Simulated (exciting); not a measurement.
# PbBrF: the Br K edge from the Bethe–Salpeter equation

How far do the exchange and direct terms reshape the Br K edge of PbBrF?

Calculated with exciting sodium; X-ray absorption, core-level Bethe-Salpeter equation, exchange and statically screened direct term, Tamm-Dancoff, all-electron LAPW+lo LDA.

The database entry behind the starting cell is an old determination (1932), so it need not match the best structure at ambient conditions.

### 1. The starting structure

It takes space group P4/nmm (No. 129, tetragonal). The conventional cell has a = 4.180 Å, b = 4.180 Å, c = 7.590 Å, α = 90.00°, β = 90.00°, γ = 90.00°. Nearest to Pb lie 4 F at 2.56 Å and 5 Br at 3.18 to 3.45 Å. Nearest to Br lie 5 Pb at 3.18 to 3.45 Å. F has 4 Pb at 2.56 Å nearest. Farther neighbours and most contacts between anions are not listed.

Structure file:

```xyz
6
Lattice="4.1800 0.0000 0.0000 0.0000 4.1800 0.0000 0.0000 0.0000 7.5900" Properties=species:S:1:pos:R:3 pbc="T T T"
Pb    2.0900    0.0000    6.1100
Pb    0.0000    2.0900    1.4801
Br    2.0900    0.0000    2.6565
Br    0.0000    2.0900    4.9335
F     0.0000    0.0000    0.0000
F     2.0900    2.0900    0.0000
```

Differences between curves are given as r.m.s. difference over r.m.s. height.

### 2. The self-consistent potential

The species files are the program's own, with muffin-tin radii set in the input.

File input.xml:

```
<input>
  <title>PbBrF</title>
  <structure speciespath="." autormt="false" epslat="1.0e-5">
    <crystal>
      <basevect>7.8990551995 0.0000000000 0.0000000000</basevect>
      <basevect>0.0000000000 7.8990551995 0.0000000000</basevect>
      <basevect>0.0000000000 0.0000000000 14.3430212833</basevect>
    </crystal>
    <species speciesfile="Pb.xml" rmt="2.300">
      <atom coord="0.5000000000 0.0000000000 0.8050000000"/>
      <atom coord="0.0000000000 0.5000000000 0.1950000000"/>
    </species>
    <species speciesfile="Br.xml" rmt="2.300">
      <atom coord="0.5000000000 0.0000000000 0.3500000000"/>
      <atom coord="0.0000000000 0.5000000000 0.6500000000"/>
    </species>
    <species speciesfile="F.xml" rmt="2.300">
      <atom coord="0.0000000000 0.0000000000 0.0000000000"/>
      <atom coord="0.5000000000 0.5000000000 0.0000000000"/>
    </species>
  </structure>
  <groundstate do="fromscratch" xctype="LDA_PW" ngridk="4 4 2" rgkmax="7" gmaxvr="14" nempty="8" swidth="0.001" maxscl="100" epsengy="1e-5"/>
</input>
```

On the command line:

```bash
$ OMP_NUM_THREADS=1 mpirun -n 4 exciting
```

Numbers of over 12 decimals in the logs are rounded to 6 here.

Output:

```text
EXCITING SODIUM started
********************************************************************************
* Ground-state run starting from atomic densities                              *
********************************************************************************
+ Starting initialization                                                      +
[... lattice and species ...]
 Spin treatment                             :    spin-unpolarised
 Number of Bravais lattice symmetries       :      16
[...]
valence-band maximum at    7      0.0000  0.0000  0.5000
     conduction-band minimum at    7      0.0000  0.0000  0.5000
+ Self-consistent loop stopped                                                 +
 STATE.OUT is written
********************************************************************************
* Groundstate module stopped                                                   *
********************************************************************************
 Total time spent (seconds)                 :        58.05
| EXCITING SODIUM stopped                                                      =
[key lines of the parts left out:]
Total energy                               :    -47240.42756305
Fermi energy                               :         0.13227994
```

Run time: 60 s. Hardware: 4 MPI ranks of Arm Neoverse V1, shared host.

The mesh shows a gap of 2.36 eV. Core levels (Dirac, from the valence top):

```csv
atom,level,energy (eV)
Br,2s1/2,-1722.1
Br,2p1/2,-1551.5
Br,2p3/2,-1504.1
Br,3s1/2,-229.5
Br,3p1/2,-170.1
Br,3p3/2,-163.3
```

### 3. A richer basis for the empty states

Each species file gets more local orbitals, built from u and its energy derivative at 0.15 Ha and u at 0.9 Ha.

input.xml is that of step 2.

File SPECIES.xml, added lines:

```
<lo l="L">  <!-- L = 0, 1, 2, and 3 from Cs on -->
  <wf matchingOrder="0" trialEnergy="0.1500" searchE="false"/>
  <wf matchingOrder="1" trialEnergy="0.1500" searchE="false"/>
  <wf matchingOrder="0" trialEnergy="0.9000" searchE="false"/>
</lo>
```

On the command line:

```bash
$ OMP_NUM_THREADS=1 mpirun -n 4 exciting
```

Output:

```text
EXCITING SODIUM started
********************************************************************************
* Ground-state run starting from atomic densities                              *
********************************************************************************
+ Starting initialization                                                      +
[... lattice and species ...]
 Spin treatment                             :    spin-unpolarised
 Number of Bravais lattice symmetries       :      16
 Number of crystal symmetries               :      16
 k-point grid                               :       4    4    2
 Total number of k-points                   :      12
 k-point set is reduced with crystal symmetries
 R^MT_min * |G+k|_max (rgkmax)              :       7.00000000
 Species with R^MT_min                      :       1 (Pb)
 Maximum |G+k| for APW functions            :       3.04347826
 Maximum |G| for potential and density      :      14.00000000
 G-vector grid sizes                        :      36    36    64
 Total number of G-vectors                  :   41531
 Maximum angular momentum used for
     APW functions                          :       8
     computing H and O matrix elements      :       8
     potential and density                  :       8
     inner part of muffin-tin               :       2
 Total nuclear charge                       :    -252.00000000
 Total electronic charge                    :     252.00000000
 Total core charge                          :     176.00000000
 Total valence charge                       :      76.00000000
 Number of empty states                     :       8
 Total number of valence states             :      47
 Maximum Hamiltonian size                   :     572
 Maximum number of plane-waves              :     436
 Total number of local-orbitals             :     136
 Exchange-correlation type                  :       3
     Perdew-Wang, Phys. Rev. B 45, 13244 (1992)
 Smearing scheme                            :    Gaussian
 Smearing width                             :       0.00100000
 Using multisecant Broyden potential mixing
+ Ending initialization                                                        +
********************************************************************************
* Groundstate module started                                                   *
********************************************************************************
 Output level for this task is set to normal
+ Self-consistent loop started                                                 +
 Density and potential initialised from atomic data
+ SCF iteration number :    1                                                  +
 Total energy                               :    -47226.82959927
 _______________________________________________________________
[...]
Electron charges :
     core                                   :       176.00000000
     core leakage                           :         0.02475000
     valence                                :        76.00000000
     interstitial                           :         8.99209162
     charge in muffin-tin spheres :
                  atom     1    Pb          :        78.94694738
                  atom     2    Pb          :        78.94694738
                  atom     3    Br          :        33.18726413
                  atom     4    Br          :        33.18726413
                  atom     5     F          :         9.36974268
                  atom     6     F          :         9.36974268
     total charge in muffin-tins            :       243.00790838
     total charge                           :       252.00000000
 Estimated fundamental gap                  :         0.08645114
        valence-band maximum at    7      0.0000  0.0000  0.5000
     conduction-band minimum at    7      0.0000  0.0000  0.5000
 RMS change in effective potential (target) :  0.155006E-04  ( 0.100000E-05)
 Absolute change in total energy   (target) :  0.227468E-02  ( 0.100000E-04)
 Charge distance                   (target) :  0.289316E-06  ( 0.100000E-04)
+ Reached self-consistent loops maximum :  100                                 +
 Total energy                               :    -47240.44299904
 _______________________________________________________________
 Fermi energy                               :         0.13252352
 Kinetic energy                             :     54233.60552687
 Coulomb energy                             :   -100518.53648955
 Exchange energy                            :      -930.60306062
 Correlation energy                         :       -24.90897574
 DOS at Fermi energy (states/Ha/cell)       :         0.00000000
 Electron charges :
     core                                   :       176.00000000
     core leakage                           :         0.02475000
     valence                                :        76.00000000
     interstitial                           :         8.99209134
     charge in muffin-tin spheres :
                  atom     1    Pb          :        78.94694727
                  atom     2    Pb          :        78.94694727
                  atom     3    Br          :        33.18726356
                  atom     4    Br          :        33.18726356
                  atom     5     F          :         9.36974349
                  atom     6     F          :         9.36974349
     total charge in muffin-tins            :       243.00790866
     total charge                           :       252.00000000
 Estimated fundamental gap                  :         0.08645107
        valence-band maximum at    7      0.0000  0.0000  0.5000
     conduction-band minimum at    7      0.0000  0.0000  0.5000
+ Self-consistent loop stopped                                                 +
 STATE.OUT is written
********************************************************************************
* Groundstate module stopped                                                   *
********************************************************************************
 Total time spent (seconds)                 :       372.36
- CAUTION! Warnings have been written in file WARNING.OUT !                    -
| EXCITING SODIUM stopped                                                      =
```

Wall time 6.2 min (4 MPI ranks).

The run stopped without converging, so none of its numbers is a property of the system.

### 4. Screening, kernels and BSE for Br atom 3

The absorber has 4 Pb at 3.18 Å, 4 F at 3.38 Å, 1 Pb at 3.45 Å and 4 Br at 3.73 Å (13-fold, site symmetry 4mm).

input.xml, as its differences from that of step 3:

```diff
@@ -21,3 +21,20 @@
   </structure>
-  <groundstate do="fromscratch" xctype="LDA_PW" ngridk="4 4 2" rgkmax="7" gmaxvr="14" nempty="8" swidth="0.001" maxscl="100" epsengy="1e-5"/>
+  <groundstate do="skip" xctype="LDA_PW" ngridk="4 4 2" rgkmax="7" gmaxvr="14" nempty="8" swidth="0.001" maxscl="100" epsengy="1e-5"/>
+  <xs xstype="BSE" ngridk="3 3 2" ngridq="3 3 2" vkloff="0.097 0.273 0.493" rgkmax="7" nempty="48" gqmax="3" lmaxapwwf="5" lmaxemat="2" broad="0.04630" tevout="true">
+    <energywindow intv="487.814 489.431" points="439"/>
+    <screening screentype="full" nempty="79"/>
+    <BSE xas="true" xasspecies="2" xasatom="1" xasedge="K" bsetype="singlet" nstlxas="1 44"/>
+    <qpointset>
+      <qpoint>0 0 0</qpoint>
+    </qpointset>
+    <plan>
+      <doonly task="xsgeneigvec"/>
+      <doonly task="writepmatxs"/>
+      <doonly task="scrgeneigvec"/>
+      <doonly task="scrwritepmat"/>
+      <doonly task="screen"/>
+      <doonly task="scrcoulint"/>
+      <doonly task="exccoulint"/>
+    </plan>
+  </xs>
 </input>
```

File input.xml for the last start (plan only):

```
  <plan>
    <doonly task="bse"/>
  </plan>
```

On the command line:

```bash
$ OMP_NUM_THREADS=1 mpirun -n 4 exciting
$ OMP_NUM_THREADS=4 exciting
```

Output:

```text
| EXCITING SODIUM started for task xsgeneigvec ( 301)                          =
One-shot GS runs for BSE calculations
One-shot GS runs for k+qmt/2 grids
Info(xsgeneigvec): Generating eigenvectors for Q-point      1
Info(xsgeneigvec): Generation of eigenvectors finished
| EXCITING SODIUM started for task writepmatxs ( 320)                          =
Info(writepmatxs): Momentum matrix elements finished
| EXCITING SODIUM started for task scrgeneigvec ( 401)                         =
One-shot GS runs for BSE calculations
One-shot GS runs for k+qmt/2 grids
[...]
Info(setup_bse_block): Setting up RR part of hamiltonian
Info(setup_bse_block): Singlet spin state
Info(bse): Diagonalizing RR Hamiltonian (TDA)
Info(bse): Invoking Lapack routine ZHEEVR
      1584 eigen solutions found in the interval:
         i1=       1 i2=    1584
Info(bse): Writing excition energies and oscillator strengths to text file.
Info(makespectrum_dist): Making spectrum using formula for coupling with time reversed AR basis.
Info(makespectrum_dist): Using formalism for vanishing momentum transfer.
Info(writederived): Writing quantities derived from the macroscopic dielectric function.
Info(bselauncher): Spectrum finished for iqmt=  1
Info(bselauncher): All done for BSE type singlet
```

It took 12 min on 4 MPI ranks.

Wall time by task: xsgeneigvec 9.3 s, writepmatxs 7.9 s, scrgeneigvec 5.7 s, scrwritepmat 5.7 s, screen 1.8 min, scrcoulint 87 s, exccoulint 8.2 min, bse 4.3 s.

The Br K spectrum of Br atom 3 (energy from the Kohn–Sham onset, core level to the lowest empty state found on the meshes used, 13286.08 eV; the ground-state mesh sets it, and the shifted mesh has its lowest transition 0.60 eV above it; Im ε scaled to the maximum of the singlet run; cut below the end of the band set):

| E (eV) | isotropic | ε ⊥ c | ε ∥ c |
| --- | --- | --- | --- |
| -9.5 | 0.02 | 0.03 | 0.02 |
| -9.0 | 0.03 | 0.03 | 0.02 |
| -8.5 | 0.03 | 0.03 | 0.03 |
| -8.0 | 0.03 | 0.03 | 0.03 |
| -7.5 | 0.03 | 0.04 | 0.03 |
| -7.0 | 0.04 | 0.04 | 0.03 |
| -6.5 | 0.04 | 0.05 | 0.04 |
| -6.0 | 0.05 | 0.05 | 0.04 |
| -5.5 | 0.05 | 0.06 | 0.05 |
| -5.0 | 0.06 | 0.07 | 0.06 |
| -4.5 | 0.07 | 0.08 | 0.06 |
| -4.0 | 0.08 | 0.09 | 0.07 |
| -3.5 | 0.10 | 0.11 | 0.09 |
| -3.0 | 0.12 | 0.13 | 0.11 |
| -2.5 | 0.15 | 0.16 | 0.14 |
| -2.0 | 0.19 | 0.20 | 0.17 |
| -1.5 | 0.25 | 0.26 | 0.23 |
| -1.0 | 0.35 | 0.36 | 0.33 |
| -0.5 | 0.49 | 0.51 | 0.46 |
| 0.0 | 0.69 | 0.73 | 0.61 |
| 0.5 | 0.88 | 0.97 | 0.70 |
| 1.0 | 0.99 | 1.13 | 0.71 |
| 1.5 | 0.97 | 1.13 | 0.66 |
| 2.0 | 0.86 | 1.01 | 0.57 |
| 2.5 | 0.71 | 0.83 | 0.48 |
| 3.0 | 0.57 | 0.65 | 0.42 |
| 3.5 | 0.48 | 0.53 | 0.39 |
| 4.0 | 0.45 | 0.47 | 0.40 |
| 4.5 | 0.47 | 0.47 | 0.47 |
| 5.0 | 0.53 | 0.50 | 0.59 |
| 5.5 | 0.59 | 0.52 | 0.74 |
| 6.0 | 0.60 | 0.48 | 0.83 |
| 6.5 | 0.56 | 0.43 | 0.82 |
| 7.0 | 0.52 | 0.40 | 0.75 |
| 7.5 | 0.48 | 0.39 | 0.67 |
| 8.0 | 0.46 | 0.40 | 0.59 |
| 8.5 | 0.46 | 0.43 | 0.53 |
| 9.0 | 0.48 | 0.45 | 0.53 |
| 9.5 | 0.49 | 0.47 | 0.55 |
| 10.0 | 0.51 | 0.48 | 0.58 |
| 10.5 | 0.54 | 0.50 | 0.61 |
| 11.0 | 0.56 | 0.53 | 0.62 |
| 11.5 | 0.57 | 0.55 | 0.60 |
| 12.0 | 0.56 | 0.55 | 0.58 |
| 12.5 | 0.55 | 0.54 | 0.56 |
| 13.0 | 0.54 | 0.54 | 0.53 |
| 13.5 | 0.53 | 0.55 | 0.49 |
| 14.0 | 0.52 | 0.56 | 0.44 |
| 14.5 | 0.50 | 0.57 | 0.38 |
| 15.0 | 0.49 | 0.57 | 0.34 |
| 15.5 | 0.48 | 0.56 | 0.33 |
| 16.0 | 0.46 | 0.53 | 0.33 |
| 16.5 | 0.44 | 0.49 | 0.34 |
| 17.0 | 0.42 | 0.45 | 0.35 |
| 17.5 | 0.41 | 0.44 | 0.35 |
| 18.0 | 0.41 | 0.44 | 0.36 |
| 18.5 | 0.40 | 0.42 | 0.35 |
| 19.0 | 0.36 | 0.38 | 0.33 |

Maxima (height): 1.1 eV (1.00), 5.8 eV (0.60) and 11.6 eV (0.57).

The Hamiltonian has 1584 rows. The lowest groups of eigenvalues and the brightest ones, on the scale above (the program counts from the shifted mesh's onset, 0.60 eV higher). Core spinors bring spin-forbidden partners, so dark means forbidden by spin or by symmetry, and the shifted mesh splits states that symmetry would keep together:

```csv
energy (eV),states within 10 meV,relative strength
0.012,2,0.14
0.146,2,0.32
0.174,2,1.00
0.408,2,0.044
0.495,2,0.51
0.560,2,0.70
0.682,2,0.98
1.227,2,0.95
1.798,2,0.98
5.242,2,0.92
5.426,2,1.00
5.589,2,0.92
```

### 5. Independent particles

input.xml, as its differences from that of step 4:

```diff
@@ -25,3 +25,3 @@
     <screening screentype="full" nempty="79"/>
-    <BSE xas="true" xasspecies="2" xasatom="1" xasedge="K" bsetype="singlet" nstlxas="1 44"/>
+    <BSE xas="true" xasspecies="2" xasatom="1" xasedge="K" bsetype="IP" nstlxas="1 44"/>
     <qpointset>
@@ -30,9 +30,3 @@
     <plan>
-      <doonly task="xsgeneigvec"/>
-      <doonly task="writepmatxs"/>
-      <doonly task="scrgeneigvec"/>
-      <doonly task="scrwritepmat"/>
-      <doonly task="screen"/>
-      <doonly task="scrcoulint"/>
-      <doonly task="exccoulint"/>
+      <doonly task="bse"/>
     </plan>
```

On the command line:

```bash
$ OMP_NUM_THREADS=4 exciting
```

Output:

```text
| EXCITING SODIUM started for task bse ( 445)                                  =
Info(bselauncher): Init time:    1.301967
Info(bselauncher): Setting up and diagonalizing BSE Hamiltonian.
Info(bselauncher): Using momentum transfer vectors from list :   1 to  1
Info(bselauncher): Distributing qmt-points over   1 processes.
Info(bselauncher): BSE type: IP
Info(bselauncher): Momentum transfer list index: iqmt=  1
Info(bselauncher): Momentum transfer: vqmtl=   0.000   0.000   0.000
Info(bse): Inspecting occupations...
Info(setranges_modxs): Number of non-reduced k-points:       18
[...]
highest unoccupied state:  82
  Opening gap with a scissor of:      0.000/H      0.000/eV
Info(select_transitions): Number of participating transitions:    1584
Info(bse): Selecting transitions...
Info(bse):bsegap (eV): 13286.685780
Info(bse): IP requested, nothing much to do
Info(bse): Writing excition energies and oscillator strengths to text file.
Info(makespectrum_dist): Making spectrum using formula for coupling with time reversed AR basis.
Info(makespectrum_dist): Using formalism for vanishing momentum transfer.
Info(writederived): Writing quantities derived from the macroscopic dielectric function.
Info(bselauncher): Spectrum finished for iqmt=  1
Info(bselauncher): All done for BSE type IP
```

Wall time 3 s (4 threads).

Maxima (height): 2.9 eV (0.76), 7.3 eV (0.53) and 14.6 eV (0.61). Against the singlet run the r.m.s. difference is 37 %. Moving the earlier curve by +1.7 eV leaves 18 %. The highest maximum lies at 2.9 eV (0.76), against 1.1 eV (1.00).

### 6. Exchange alone

input.xml, as its differences from that of step 5:

```diff
@@ -25,3 +25,3 @@
     <screening screentype="full" nempty="79"/>
-    <BSE xas="true" xasspecies="2" xasatom="1" xasedge="K" bsetype="IP" nstlxas="1 44"/>
+    <BSE xas="true" xasspecies="2" xasatom="1" xasedge="K" bsetype="RPA" nstlxas="1 44"/>
     <qpointset>
```

On the command line:

```bash
$ OMP_NUM_THREADS=4 exciting
```

Output:

```text
| EXCITING SODIUM started for task bse ( 445)                                  =
Info(bselauncher): Init time:    1.302384
Info(bselauncher): Setting up and diagonalizing BSE Hamiltonian.
Info(bselauncher): Using momentum transfer vectors from list :   1 to  1
Info(bselauncher): Distributing qmt-points over   1 processes.
Info(bselauncher): BSE type: RPA
Info(bselauncher): Momentum transfer list index: iqmt=  1
Info(bselauncher): Momentum transfer: vqmtl=   0.000   0.000   0.000
Info(bse): Inspecting occupations...
Info(setranges_modxs): Number of non-reduced k-points:       18
[...]
Info(setup_bse_block): Setting up RR part of hamiltonian
Info(setup_bse_block): Using RPA approximation
Info(bse): Diagonalizing RR Hamiltonian (TDA)
Info(bse): Invoking Lapack routine ZHEEVR
      1584 eigen solutions found in the interval:
         i1=       1 i2=    1584
Info(bse): Writing excition energies and oscillator strengths to text file.
Info(makespectrum_dist): Making spectrum using formula for coupling with time reversed AR basis.
Info(makespectrum_dist): Using formalism for vanishing momentum transfer.
Info(writederived): Writing quantities derived from the macroscopic dielectric function.
Info(bselauncher): Spectrum finished for iqmt=  1
Info(bselauncher): All done for BSE type RPA
```

Elapsed: 4.5 s, on 4 threads.

Maxima (height): 2.9 eV (0.76), 7.3 eV (0.53) and 14.6 eV (0.61). The spectrum is that of the independent-particle run within 1 %.

(Continued in part 2 of 2.)

[Banner, clock and machine lines of the logs are left out without a mark of their own.]

[Logs are printed without paths, hosts, clocks, repeated set-up lines and the standing remarks that a program may print on its own settings, such as how far it seeks lower states.]

[Hosts, paths, dates, database ids (printed as entryN), source tags and the programs' standing remarks are cut or masked in the printed files.]
